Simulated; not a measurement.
# The antisite B_P in BP (F-43m) at charge −1

How does the lattice of BP (F-43m) respond to B_P at charge −1, and which states lie at the filling edge? The model is a cell of 54 host atoms with 1 P taken out and 1 B put in.

Calculated with an electronic-structure code; plane-wave PAW DFT, r2SCAN and PBEsol; relaxation and single points of a defect supercell at fixed charge in a uniform background.

## Step 1: Starting point

The cell holds 54 atoms: 28 B and 26 P. Its edges and angles: a = 9.623 Å, b = 9.623 Å, c = 9.623 Å, α = 60.0°, β = 60.0°, γ = 60.0°. It derives from BP (space group F-43m). Nearest the centre at fractional (0.250, 0.583, 0.583): B10 at 0.00 Å, B35 at 1.96 Å, B29 at 1.96 Å, B17 at 1.96 Å, B33 at 1.96 Å, P16 at 3.21 Å, P6 at 3.21 Å, P22 at 3.21 Å. The cell carries charge −1.

Coordinates:

```xyz
54
Lattice="0.0000 6.8048 6.8048 6.8048 0.0000 6.8048 6.8048 6.8048 0.0000" Properties=species:S:1:pos:R:3 pbc="T T T"
B     0.0000    0.0000    0.0000
P     3.4024    3.4024    3.4024
B     2.2683    2.2683    0.0000
P     5.6707    5.6707    3.4024
B     4.5365    4.5365    0.0000
P     7.9389    7.9389    3.4024
B     2.2683    0.0000    2.2683
P     5.6707    3.4024    5.6707
B     4.5365    2.2683    2.2683
B     7.9389    5.6707    5.6707
B     6.8048    4.5365    2.2683
P    10.2072    7.9389    5.6707
B     4.5365    0.0000    4.5365
P     7.9389    3.4024    7.9389
B     6.8048    2.2683    4.5365
P    10.2072    5.6707    7.9389
B     9.0731    4.5365    4.5365
P    12.4755    7.9389    7.9389
B     0.0000    2.2683    2.2683
P     3.4024    5.6707    5.6707
B     2.2683    4.5365    2.2683
P     5.6707    7.9389    5.6707
B     4.5365    6.8048    2.2683
P     7.9389   10.2072    5.6707
B     2.2683    2.2683    4.5365
P     5.6707    5.6707    7.9389
B     4.5365    4.5365    4.5365
P     7.9389    7.9389    7.9389
B     6.8048    6.8048    4.5365
P    10.2072   10.2072    7.9389
B     4.5365    2.2683    6.8048
P     7.9389    5.6707   10.2072
B     6.8048    4.5365    6.8048
P    10.2072    7.9389   10.2072
B     9.0731    6.8048    6.8048
P    12.4755   10.2072   10.2072
B     0.0000    4.5365    4.5365
P     3.4024    7.9389    7.9389
B     2.2683    6.8048    4.5365
P     5.6707   10.2072    7.9389
B     4.5365    9.0731    4.5365
P     7.9389   12.4755    7.9389
B     2.2683    4.5365    6.8048
P     5.6707    7.9389   10.2072
B     4.5365    6.8048    6.8048
P     7.9389   10.2072   10.2072
B     6.8048    9.0731    6.8048
P    10.2072   12.4755   10.2072
B     4.5365    4.5365    9.0731
P     7.9389    7.9389   12.4755
B     6.8048    6.8048    9.0731
P    10.2072   10.2072   12.4755
B     9.0731    9.0731    9.0731
P    12.4755   12.4755   12.4755
```

Known beforehand: the electronic dielectric constant, 9.31, and the static one, 9.42, computed on the host (DFPT, PBEsol, on the r2SCAN cell), and a cell off the functional's own equilibrium shifts the ionic part.

The cell's shortest repeat is 9.6 Å.

The run is spin-polarised, with the moment locked to 1 μB.

## Step 2: Relaxation, r2SCAN

Each atom starts 0.05 Å or so off its site in a random direction: a symmetric start keeps its symmetry, and would miss off-centre moves and Jahn–Teller distortions. Forces are taken on a 2×2×2 shifted mesh. The cell holds 1 electron more than the neutral one, with a uniform background that keeps it neutral on the whole. The electron count is odd, so at least one spin is unpaired; this run locks the moment at 1 μB.

File qm1_M1.relax/input.yaml:

```yaml
crystal:
  lattice:
    - [0.0, 2.26826757, 2.26826757]
    - [2.26826757, 0.0, 2.26826757]
    - [2.26826757, 2.26826757, 0.0]
  atoms:
    - { symbol: B, position: [0.0, 0.0, 0.0] }
    - { symbol: P, position: [0.75, 0.75, 0.75] }
  supercell: [3, 3, 3]
  defects: [{ substitution: { at: 9, symbol: B } }]
total_charge: -1
basis:
  ecutwfc: 500
  xc_grid: 2
hamiltonian:
  xc: r2scan
kpoints:
  mp_grid: { grid: [2, 2, 2], shift: [0.5, 0.5, 0.5] }
magnetization:
  spin_polarized: true
  initial_magnetization: 1
  spin_locking: { lock_magnetization: hard }
scf:
  occupations: { method: fixed }
  max_iter: 60
output:
  forces: true
  charged_corrections: { epsilon: 9.31, static_epsilon: 9.42 }
relax:
  f_tol: 0.02
  max_steps: 80
  random_displacement: { amplitude: 0.05, seed: 2600 }
checkpoint:
  write: "../qm1_M1.relax.run"
  compress: false
  write_wavefunctions: true
  write_every: 100000
```

Launch:

```
$ dft run input.yaml --threads 4 --pin off --max-ram 7536MiB --backend cpu --events-out ev --progress --plain --runs-dir out
```

Numbers of over 12 decimals in the logs are rounded to 6 here.

The program printed:

```text
[... repeated set-up lines and file paths are left out, and long positions are rounded to six places ...]
Warning: This run holds its total moment fixed (magnetization.spin_locking.lock_magnetization: hard) and mixes its density by anderson or broyden (scf.mixing.algorithm, typed or taken by auto). [...]
Engine: dft, aarch64-unknown-linux-gnu
Pseudopotentials: kind: paw
Pseudopotential: B, paw, valence charge 3, recommended cutoff 500 eV (meta_gga), B.paw
Pseudopotential: P, paw, valence charge 5, recommended cutoff 500 eV (meta_gga), P.paw
Functional definition: r2SCAN
  parameter k0 = 0.174
  parameter k1 = 0.065
  parameter a1 = 4.9479
  exchange = r2scan_x(k0 = k0, k1 = k1, a1 = a1)
  correlation = r2scan_c
Crystal: 54 atoms, lattice volume = 630.197 Å³
Basis set: ecut = 500 eV, 16049 PW (Γ), exchange–correlation on 144×144×144 points (8 copies of the dense FFT grid, shifted against one another)
Bands: 162, of which v1, the nominal top of the filled ones, is band 108 counted from 1 (107 counted from 0)
Symmetry: 1 space group operations
k-points: 4 of 8 (time reversal used)
Non-local potential: B, projectors of the file, l = 0: 2, l = 1: 2, l = 2: 1
Non-local potential: P, projectors of the file, l = 0: 2, l = 1: 2, l = 2: 2
PAW form: soft (Blöchl's): semilocal exchange-correlation on the pseudo side does not see the compensation charge
PAW frozen core: B, regenerated for the run's functional (the file was generated under x = pbe(κ = 0.804, μ = 0.219515), c = pbe(β = 0.066725))
PAW frozen core: P, regenerated for the run's functional (the file was generated under x = pbe(κ = 0.804, μ = 0.219515), c = pbe(β = 0.066725))
PAW one-centre angular grid: B, 302 points (default); XC on 160 Gauss nodes
PAW one-centre angular grid: P, 302 points (default); XC on 160 Gauss nodes
Initial density: superposition of atomic densities (chi_scale 0.1, normalization cell)
Starting moments: Σ|m| = 1 μB on 54 of 54 sites
Initial wavefunctions: pseudopotential atomic-orbital guess
Functional: x = r2scan, c = r2scan; τ floored in thin density (d = 2e-4 eV/Å³)
SCF iter   1: F=—  HF=-24143.646597 eV  |F-HF|=—  |Δ(HF+E_count)|=         —  Δρ=4.29e-2 (↑4.29e-2 ↓4.19e-2)  dr2=4.99e1  dr2_τ=1.39e0  dr2_m=1.40e-2  M=1.000 μB ∫|m|=1.001 μB  β_m=1.20  ethr=3.10e-3  ⟨swp⟩=6.0  Hψ=4606  notcnv=0  defer=402
preconditioner: auto → Resta (q_TF=auto, 2.281 Å⁻¹)  ε∞=4.5  [insulator: Δε(μ)=0.224 eV  Ē_g=11.630 eV  n_scr=136 (ndim 8)  ℏωp=21.7 eV  f_vac=0.000  ε∞_Penn≈4.5]
spin=Collinear: Resta preconditioning applied to the charge; magnetization (m = ρ↑ − ρ↓) channel mixes plain (no charge-response kernel on spin).
SCF iter   2: F=—  HF=-24136.650261 eV  |F-HF|=—  |Δ(HF+E_count)|=    7.00e0  Δρ=2.94e-2 (↑2.94e-2 ↓2.93e-2)  dr2=2.20e1  dr2_τ=3.92e-2  dr2_m=5.78e-3  M=1.000 μB ∫|m|=1.096 μB  β_m=1.20  ethr=3.10e-3  ⟨swp⟩=2.5  Hψ=2122  notcnv=0  defer=404  κ⁻¹=1.0e0(r=1)
SCF iter   3: F=—  HF=-24133.230219 eV  |F-HF|=—  |Δ(HF+E_count)|=    3.42e0  Δρ=1.06e-2 (↑1.05e-2 ↓1.06e-2)  dr2=2.53e0  dr2_τ=9.78e-3  dr2_m=2.00e-3  M=1.000 μB ∫|m|=1.183 μB  β_m=1.20  ethr=3.10e-3  ⟨swp⟩=2.5  Hψ=1834  notcnv=0  defer=409  κ⁻¹=5.5e-2(r=2)
SCF iter   4: F=—  HF=-24133.159284 eV  |F-HF|=—  |Δ(HF+E_count)|=   7.09e-2  Δρ=5.21e-3 (↑5.21e-3 ↓5.16e-3)  dr2=6.82e-1  dr2_τ=1.87e-3  dr2_m=6.13e-4  M=1.000 μB ∫|m|=1.129 μB  β_m=1.20  ethr=1.18e-3  ⟨swp⟩=2.5  Hψ=1679  notcnv=0  defer=417  κ⁻¹=9.6e-3(r=3)
SCF iter   5: F=—  HF=-24133.135830 eV  |F-HF|=—  |Δ(HF+E_count)|=   2.35e-2  Δρ=1.25e-3 (↑1.25e-3 ↓1.25e-3)  dr2=4.37e-2  dr2_τ=3.91e-4  dr2_m=2.70e-4  M=1.000 μB ∫|m|=1.087 μB  β_m=1.20  ethr=3.17e-4  ⟨swp⟩=3.0  Hψ=1642  notcnv=0  defer=419  κ⁻¹=6.0e-4(r=4)
SCF iter   6: F=—  HF=-24133.142235 eV  |F-HF|=—  |Δ(HF+E_count)|=   6.40e-3  Δρ=6.70e-4 (↑6.70e-4 ↓6.22e-4)  dr2=6.47e-3  dr2_τ=1.51e-4  dr2_m=4.29e-5  M=1.000 μB ∫|m|=1.104 μB  β_m=1.20  ethr=2.03e-5  ⟨swp⟩=3.0  Hψ=1589  notcnv=0  defer=420  κ⁻¹=1.0e-4(r=5)
SCF iter   7: F=—  HF=-24133.144462 eV  |F-HF|=—  |Δ(HF+E_count)|=   2.23e-3  Δρ=3.69e-4 (↑3.69e-4 ↓3.57e-4)  dr2=1.67e-3  dr2_τ=5.31e-5  dr2_m=2.03e-5  M=1.000 μB ∫|m|=1.099 μB  β_m=1.20  ethr=3.01e-6  ⟨swp⟩=2.9  Hψ=2180  notcnv=0  defer=420  κ⁻¹=3.0e-5(r=6)
SCF iter   8: F=—  HF=-24133.145239 eV  |F-HF|=—  |Δ(HF+E_count)|=   7.77e-4  Δρ=1.72e-4 (↑1.51e-4 ↓1.72e-4)  dr2=3.80e-4  dr2_τ=7.39e-6  dr2_m=7.41e-6  M=1.000 μB ∫|m|=1.096 μB  β_m=1.20  ethr=7.75e-7  ⟨swp⟩=2.4  Hψ=1586  notcnv=0  defer=420  κ⁻¹=6.4e-6(r=7)
SCF iter   9: F=—  HF=-24133.145441 eV  |F-HF|=—  |Δ(HF+E_count)|=   2.02e-4  Δρ=7.54e-5 (↑7.54e-5 ↓6.86e-5)  dr2=9.23e-5  dr2_τ=9.04e-7  dr2_m=9.52e-7  M=1.000 μB ∫|m|=1.098 μB  β_m=1.20  ethr=1.77e-7  ⟨swp⟩=3.0  Hψ=1604  notcnv=0  defer=420  κ⁻¹=2.3e-6(r=8)
SCF iter  10: F=—  HF=-24133.145475 eV  |F-HF|=—  |Δ(HF+E_count)|=   3.41e-5  Δρ=2.84e-5 (↑2.84e-5 ↓2.31e-5)  dr2=1.02e-5  dr2_τ=1.15e-7  dr2_m=6.08e-7  M=1.000 μB ∫|m|=1.098 μB  β_m=1.20  ethr=4.29e-8  ⟨swp⟩=2.2  Hψ=1580  notcnv=0  defer=420  κ⁻¹=8.5e-7(r=8)
SCF iter  11: F=—  HF=-24133.145480 eV  |F-HF|=—  |Δ(HF+E_count)|=   5.43e-6  Δρ=1.08e-5 (↑1.05e-5 ↓1.08e-5)  dr2=2.40e-6  dr2_τ=3.80e-8  dr2_m=1.66e-7  M=1.000 μB ∫|m|=1.098 μB  β_m=1.20  ethr=4.65e-9  ⟨swp⟩=5.0  Hψ=3173  notcnv=0  κ⁻¹=1.4e-6(r=8)
SCF iter  12: F=—  HF=-24133.145481 eV  |F-HF|=—  |Δ(HF+E_count)|=   5.12e-7  Δρ=5.40e-6 (↑4.89e-6 ↓5.40e-6)  dr2=5.07e-7  dr2_τ=1.87e-8  dr2_m=3.38e-8  M=1.000 μB ∫|m|=1.098 μB  β_m=1.20  ethr=1.12e-9  ⟨swp⟩=4.0  Hψ=2891  notcnv=0  κ⁻¹=9.0e-7(r=8)
SCF iter  13: F=-24133.145480 eV  HF=-24133.145481 eV  |F-HF|=1.76e-7  |Δ(HF+E_count)|=   1.85e-7  Δρ=2.47e-6 (↑2.47e-6 ↓2.34e-6)  dr2=1.00e-7  dr2_τ=6.70e-9  dr2_m=3.39e-9  M=1.000 μB ∫|m|=1.098 μB  ethr=2.36e-10  ⟨swp⟩=3.8  Hψ=2700  notcnv=0
SCF 1 converged in 13 iterations: F = -24133.145480 eV  dr2 = 1.00e-7
  greatest PAW one-centre occupation: 0.776 electrons in one spin orbital (limit 2), on the P atom at site 43 (counted from 0), in its partial waves of l = 0
relax step   1: F+E_penalty+E_count = -24133.14548042 eV  Δ(F+E_penalty+E_count) = +0.000e0 eV  max|allowed force component| = 1.979e0 eV/Å  Δτ_max = 0.0000 Å  (13 SCF iters, dr2 threshold 1.00e-5 eV, accepted)
[... the SCF cycles and remarks between the steps are left out from here to the last step ...]
relax step   2: F+E_penalty+E_count = -24134.96440053 eV  Δ(F+E_penalty+E_count) = -1.819e0 eV  max|allowed force component| = 1.051e0 eV/Å  Δτ_max = 0.1694 Å  (9 SCF iters, dr2 threshold 1.00e-4 eV, accepted)
[...]
SCF iter   2: F=—  HF=-24135.399951 eV  |F-HF|=—  |Δ(HF+E_count)|=   2.11e-4  Δρ=3.23e-5 (↑2.18e-5 ↓3.23e-5)  dr2=2.03e-5  dr2_τ=2.48e-8  dr2_m=2.31e-7  M=1.000 μB ∫|m|=1.099 μB  β_m=1.20  ethr=1.38e-8  ⟨swp⟩=2.0  Hψ=2012  notcnv=0  defer=401  κ⁻¹=1.0e0(r=1)
SCF iter   3: F=—  HF=-24135.399946 eV  |F-HF|=—  |Δ(HF+E_count)|=   5.41e-6  Δρ=1.45e-5 (↑1.45e-5 ↓6.14e-6)  dr2=1.96e-6  dr2_τ=1.48e-8  dr2_m=1.75e-7  M=1.000 μB ∫|m|=1.099 μB  β_m=1.20  ethr=9.43e-9  ⟨swp⟩=2.6  Hψ=1609  notcnv=0  defer=401  κ⁻¹=9.2e-2(r=2)
SCF iter   4: F=—  HF=-24135.399946 eV  |F-HF|=—  |Δ(HF+E_count)|=   7.35e-7  Δρ=5.11e-6 (↑5.11e-6 ↓4.34e-6)  dr2=4.39e-7  dr2_τ=2.29e-9  dr2_m=4.92e-8  M=1.000 μB ∫|m|=1.099 μB  β_m=1.20  ethr=9.14e-10  ⟨swp⟩=2.5  Hψ=1606  notcnv=0  defer=401  κ⁻¹=1.6e-2(r=3)
SCF iter   5: F=—  HF=-24135.399946 eV  |F-HF|=—  |Δ(HF+E_count)|=   1.73e-7  Δρ=2.78e-6 (↑2.11e-6 ↓2.78e-6)  dr2=1.07e-7  dr2_τ=3.36e-10  dr2_m=3.08e-9  M=1.000 μB ∫|m|=1.099 μB  β_m=1.20  ethr=2.04e-10  ⟨swp⟩=3.0  Hψ=1861  notcnv=0  defer=401  κ⁻¹=2.8e-3(r=4)
SCF iter   6: F=—  HF=-24135.399946 eV  |F-HF|=—  |Δ(HF+E_count)|=   1.39e-8  Δρ=7.36e-7 (↑5.34e-7 ↓7.36e-7)  dr2=6.02e-9  dr2_τ=2.89e-11  dr2_m=3.84e-10  M=1.000 μB ∫|m|=1.099 μB  β_m=1.20  ethr=4.65e-11  ⟨swp⟩=4.2  Hψ=3018  notcnv=0  κ⁻¹=2.7e-4(r=5)
SCF iter   7: F=-24135.399946 eV  HF=-24135.399946 eV  |F-HF|=6.84e-10  |Δ(HF+E_count)|=   4.27e-9  Δρ=4.00e-7 (↑3.57e-7 ↓4.00e-7)  dr2=2.65e-9  dr2_τ=5.89e-12  dr2_m=3.76e-11  M=1.000 μB ∫|m|=1.099 μB  ethr=2.80e-12  ⟨swp⟩=3.1  Hψ=2707  notcnv=0
SCF 11 converged in 7 iterations: F = -24135.399946 eV  dr2 = 2.65e-9
relax step  11: F+E_penalty+E_count = -24135.39994643 eV  Δ(F+E_penalty+E_count) = -5.530e-6 eV  max|allowed force component| = 2.036e-3 eV/Å  Δτ_max = 0.0010 Å  (7 SCF iters, accepted)
NSCF: frozen V_eff on 4 k-points
the band table was solved once a step of the walk had ended and its energy, with any forces and stress, was formed, with the checks that follow a solve (7525 applications of the Hamiltonian). They found nothing against the state; [...]
iter 1 solved again at ethr=1.24e-12 eV; its pass at ethr=3.10e-3 eV (dr2=2.66e-9 eV) is discarded
SCF iter   1: F=—  HF=-24135.399946 eV  |F-HF|=—  |Δ(HF+E_count)|=         —  Δρ=4.00e-7 (↑3.57e-7 ↓4.00e-7)  dr2=2.65e-9  dr2_τ=5.90e-12  dr2_m=3.82e-11  M=1.000 μB ∫|m|=1.099 μB  β_m=1.20  ethr=1.24e-12  ⟨swp⟩=2.2  Hψ=4472  notcnv=0
SCF iter   2: F=-24135.399946 eV  HF=-24135.399946 eV  |F-HF|=4.55e-10  |Δ(HF+E_count)|=  5.75e-10  Δρ=3.06e-7 (↑2.77e-7 ↓3.06e-7)  dr2=1.59e-9  dr2_τ=2.94e-12  dr2_m=7.87e-12  M=1.000 μB ∫|m|=1.099 μB  ethr=1.23e-12  ⟨swp⟩=2.0  Hψ=1980  notcnv=0
SCF 12 converged in 2 iterations: F = -24135.399946 eV  dr2 = 1.59e-9
NSCF: frozen V_eff on 4 k-points
the band table was solved once a step of the walk had ended and its energy, with any forces and stress, was formed, with the checks that follow a solve (4747 applications of the Hamiltonian). They found nothing against the state; [...]
SCF converged after 2 iterations
Stability not checked: this state was not tested for a lower state beside it, because the mixer in use, unlike msr1, does not test its closes by its own steps (another_mixer; see scf.mixing.algorithm and scf.lower_state_search)
Magnetization: 1.0000 μB (108.0000 up, 107.0000 down)
Absolute magnetization: 1.1008 μB (∫|ρ↑−ρ↓|, with the PAW one-centre terms)
Spin contamination: 0.0027 ħ² per cell (⟨S²⟩ above its minimum at these occupations)
Per-site moments (μB) at R_I (Å): [(0.00534693, 0.811156), (0.00541463, 0.809858), (0.00480174, 0.809743), [... 51 left out ...]
Free energy (F): -24135.399946 eV
Harris-Foulkes:  -24135.399946 eV  (|F-HF|=4.55e-10)
Internal energy: -24135.399946 eV  (E = F + TS)
E sigma→0 (E₀):  -24135.399946 eV
Fermi energy:    9.222482 (↑ 9.145304, ↓ 9.222482) eV
--- Per-component energies (eV) ---
  E_band       = 492.016876
  E_kinetic    = 3254.189384
  E_local      = -1797.595412  (includes V_loc(G=0)·N_el)
  E_nonlocal   = 1173.757657
  E_hartree    = 455.239112
  E_xc         = -2435.391816
  E_vxc        = -2899.766347  (∫ρ·V_xc dr)
  E_paw        = -17211.700393  (= ΣΔE_a)
  E_vpaw       = -281.698321  (= ΣTr[D̂ρ^β])
  E_aug_tail   = -0.000029  (compensation charges beyond the density's cutoff)
  E_vtau       = 132.651716  (kinetic-family band-sum trace: ∫τ·v_τ [+ j·A + Jᵃ·Aᵃ] dr)
  E_ewald      = -7571.020176
  E_core_change = -2.878274  (= ΣΔE_core)
  E_smearing   = -0.000000  (= −TS)
  E_closure    = -0.000000  (closes the sum)
  E_deformation_potential = -16.086909  (in the stress; not in F)
  Σ components = -24135.399946   (vs F -24135.399946, Δ=0.00e0)
--- Forces (eV/Å), atoms counted from 1 ---
  atom   1  B      0.00005296     0.00009653     0.00001534
  atom   2  P      0.00041816     0.00021103    -0.00040270
  [... 7 atoms left out ...]
  atom  10  B      0.00179608     0.00085621    -0.00035534
  [... 1 atom left out ...]
  atom  12  P      0.00051318     0.00024925    -0.00019538
  [... 3 atoms left out ...]
  atom  16  P      0.00070200    -0.00042686    -0.00006949
  atom  17  B      0.00086106    -0.00204668     0.00092258
  [... 10 atoms left out ...]
  atom  28  P      0.00037188     0.00083164     0.00058628
  atom  29  B     -0.00196290     0.00172852     0.00120769
  [... 3 atoms left out ...]
  atom  33  B     -0.00076147    -0.00178696     0.00045331
  [... 1 atom left out ...]
  atom  35  B     -0.00035287    -0.00027632    -0.00072582
  [... 12 atoms left out ...]
  atom  48  P      0.00020891     0.00086634    -0.00054653
  [... 3 atoms left out ...]
  atom  52  P      0.00066132    -0.00071112    -0.00126505
  [... 2 atoms left out ...]
  max |Σ_I F_I| component: 2.26e-3 eV/Å
--- Charged-cell corrections in eV (Makov–Payne, q = -1.000 e, ε = 9.420) ---
  F (periodic)     = -24135.399946  (uncorrected; the corrections below are reported, never added to it)
  E_corr1          = +0.257485  (monopole, q²α_M/2εL)
  F Makov-Payne    = -24135.142462  (F + E_corr1; no measured alignment; for a localised charge, not one spread in a band: unchecked)
  no potential alignment in this run, which stands beside a crystal: run the host's input off dft write-host-input, and read the two finished runs by dft place-levels (neither reads a slab, a wire or a sheet, whose cell leaves a vacuum)
--- Band table (eV; the first three rows and the last of 8) ---
  k-point 0 ↑: bands = ["-7.0642", "-6.0388", "-5.4091", "-5.4064", [... 154 left out ...] "15.1504", "15.5670", "15.5690", "15.6423"]
  k-point 1 ↑: bands = ["-6.7306", "-6.3687", "-6.0397", "-5.7214", [... 154 left out ...] "15.3877", "15.5956", "15.5997", "15.6979"]
  [... further k-points left out ...]
--- Relaxed structure (11 steps of the walk, 10 accepted, 0 SCFs on fresh bases) ---
  F+E_penalty+E_count = -24135.39994643 eV   max|allowed force component| = 2.036e-3 eV/Å
  atoms:
    - { symbol: B, position: [3.728684017177517e-5, -0.000102, -0.000742] }
    - { symbol: P, position: [0.249938, 0.250066, 0.249411] }
    [... 7 atoms left out ...]
    - { symbol: B, position: [0.256711, 0.583052, 0.582217] }
    [... 1 atom left out ...]
    - { symbol: P, position: [0.250989, 0.584152, 0.911989] }
    [... 3 atoms left out ...]
    - { symbol: P, position: [0.250995, 0.912654, 0.583490] }
    - { symbol: B, position: [0.013262, 0.661443, 0.660907] }
    [... 10 atoms left out ...]
    - { symbol: P, position: [0.579312, 0.584205, 0.583536] }
    - { symbol: B, position: [0.325897, 0.349938, 0.660909] }
    [... 3 atoms left out ...]
    - { symbol: B, position: [0.325972, 0.661503, 0.349328] }
    [... 1 atom left out ...]
    - { symbol: B, position: [0.326810, 0.660806, 0.660144] }
    [... 12 atoms left out ...]
    - { symbol: P, position: [0.920494, 0.583287, 0.912115] }
    [... 3 atoms left out ...]
    - { symbol: P, position: [0.920529, 0.912731, 0.582645] }
    [... 2 atoms left out ...]
```

It took 13 min on 4 threads of Arm Neoverse V1, shared host; peak memory 3.6 GiB; 50 min of CPU time.

Step by step:

```csv
step,energy less that of the first step (eV),largest force component (eV/Å)
1,0.0000,1.9786
2,-1.8189,1.0513
3,-2.2018,0.5906
4,-2.2396,0.1944
5,-2.2392,0.3188
6,-2.2537,0.0517
7,-2.2543,0.0387
8,-2.2544,0.0102
9,-2.2545,0.0044
10,-2.2545,0.0033
11,-2.2545,0.0020
```

Relaxation step 5 was tried and not accepted.

The atoms that moved most (Å, from the sites as typed, ahead of the random displacement, the mean shift of all atoms taken out):

```csv
atom,dx,dy,dz,length
B35,-0.080,-0.084,-0.084,0.143
B33,0.078,0.064,-0.084,0.131
B29,0.078,-0.085,0.063,0.131
B17,-0.071,0.056,0.055,0.106
B10,-0.005,0.043,0.045,0.062
P52,-0.027,0.027,0.000,0.038
P48,-0.027,0.000,0.026,0.038
P22,0.027,-0.025,-0.005,0.036
```

The largest force component ends at 0.0020 eV/Å, within the tolerance of 0.02 eV/Å. The energy fell by 2.25 eV, counted from the randomly displaced start.

Neighbours of B10 at the end:

```csv
atom,distance (Å)
B35,1.775
B33,1.832
B29,1.833
B17,1.913
P28,3.116
P26,3.137
P22,3.138
P16,3.151
P12,3.152
P14,3.176
P6,3.177
P8,3.202
P4,3.203
P52,3.204
P48,3.206
```

Among the atoms that came to bonding distance: B35–B10 1.77 Å (from 1.96).

(Part 1 of 2 ends here.)

[Logs are printed without paths, hosts, clocks, repeated set-up lines and the standing remarks that a program may print on its own settings, such as how far it seeks lower states.]

[Hosts, paths, dates, database ids (printed as entryN), source tags and the programs' standing remarks are cut or masked in the printed files.]

[A defect's name tells the site on which it was built; relaxed atoms can leave that site.]

[For some hosts the program warned that the k-mesh of the response run may be too coarse for force constants and the static dielectric constant; such warnings are not shown here.]
